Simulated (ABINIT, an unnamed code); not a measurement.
Ba2H6Os (Fm-3m), treated twice.

It takes space group Fm-3m (No. 225, cubic). Conventional cell: a = 8.092 Å, b = 8.092 Å, c = 8.092 Å, α = 90.00°, β = 90.00°, γ = 90.00°. Nearest to Ba lie 12 H at 2.88 Å. Nearest to H lie 1 Os at 1.73 Å and 4 H at 2.45 Å and 4 Ba at 2.88 Å. Nearest to Os lie 6 H at 1.73 Å. Farther neighbours are not listed.

```xyz
9
Lattice="0.0000 4.0462 4.0462 4.0462 0.0000 4.0462 4.0462 4.0462 0.0000" Properties=species:S:1:pos:R:3 pbc="T T T"
Ba    6.0693    6.0693    6.0693
Ba    2.0231    2.0231    2.0231
H     4.0462    4.0462    6.3600
H     4.0462    1.7324    4.0462
H     1.7324    4.0462    4.0462
H     4.0462    4.0462    1.7324
H     4.0462    6.3600    4.0462
H     6.3600    4.0462    4.0462
Os    0.0000    0.0000    0.0000
```

The cell and positions are those that the Materials Project relaxed with its own functionals (PBE, PBE+U or r2SCAN), kept fixed. Spin-orbit coupling is left out unless a run names it.

The first (ABINIT, G0W0 on LDA, norm-conserving files, 2×2×2 mesh, 108 bands, screening to 114.3 eV, Godby-Needs plasmon pole) moved the gap on the mesh from 1.78 eV to 2.61 eV.

Q: What gap does the second give (ABINIT, G0W0 on LDA, norm-conserving files, 2×2×2 mesh, 108 bands, screening to 114.3 eV, Engel-Farid plasmon pole)?

2.62 eV, that is +0.02 eV from the first. These two treatments agree here; that need not hold for other pole counts or grids.

In the G0W0 run levels were corrected at 2 k points alone, so a gap called «on the mesh» is the least over those, and an edge elsewhere would be missed.

The 2×2×2 mesh is coarse for this cell, which bears on the long-range parts of exchange and screening.

Wall times in the study that this comes from, which may hold more runs than are used here (ABINIT, LDA, Ba2H6Os, 9 atoms, cutoff 33 Ha), on shared hosts:

| run | k-mesh | bands | screening cutoff | frequencies | hardware | runs | wall time |
| --- | --- | --- | --- | --- | --- | --- | --- |
| SCF | 4×4×4 | – | – | – | 4 MPI ranks of Intel Xeon 6975P-C (Granite Rapids) | 1 | 21 s |
| states at fixed density | 2×2×2 | 258 | – | – | 3 MPI ranks of Intel Xeon 6975P-C (Granite Rapids) | 1 | 96 s |
| screening | 2×2×2 | 108 | 4.2 Ha | plasmon pole | 4 MPI ranks of Intel Xeon 6975P-C (Granite Rapids) | 1 | 18 s |
| G0W0 self-energy | 2×2×2 | 108 | 4.2 Ha | plasmon pole | 4 MPI ranks of Intel Xeon 6975P-C (Granite Rapids) | 2 | 6.1 to 7.5 s each |

Each time is that of one step. Some steps read the files of earlier runs, which need not all be listed here.

[Paths, hosts, dates, memory and timing lines, banners, echoed tables and standing remarks are left out of the program output.]

[Logs are printed without paths, hosts, clocks, repeated set-up lines and the standing remarks that a program may print on its own settings, such as how far it seeks lower states.]

[Runs of the session that timed out or met a known fault of the program may be left out.]

[Hosts, paths, dates, database ids (printed as entryN), source tags and the programs' standing remarks are cut or masked in the printed files.]

[G0W0 gaps are taken among the corrected bands and points alone; a level outside them can change the order at an edge.]

[Where the unnamed code stands beside ABINIT at settings called matched, ABINIT's density can come from a denser mesh and the files from another edition; pairs whose starting gaps differed by over 0.03 eV were left out, so agreement reads better than it is.]
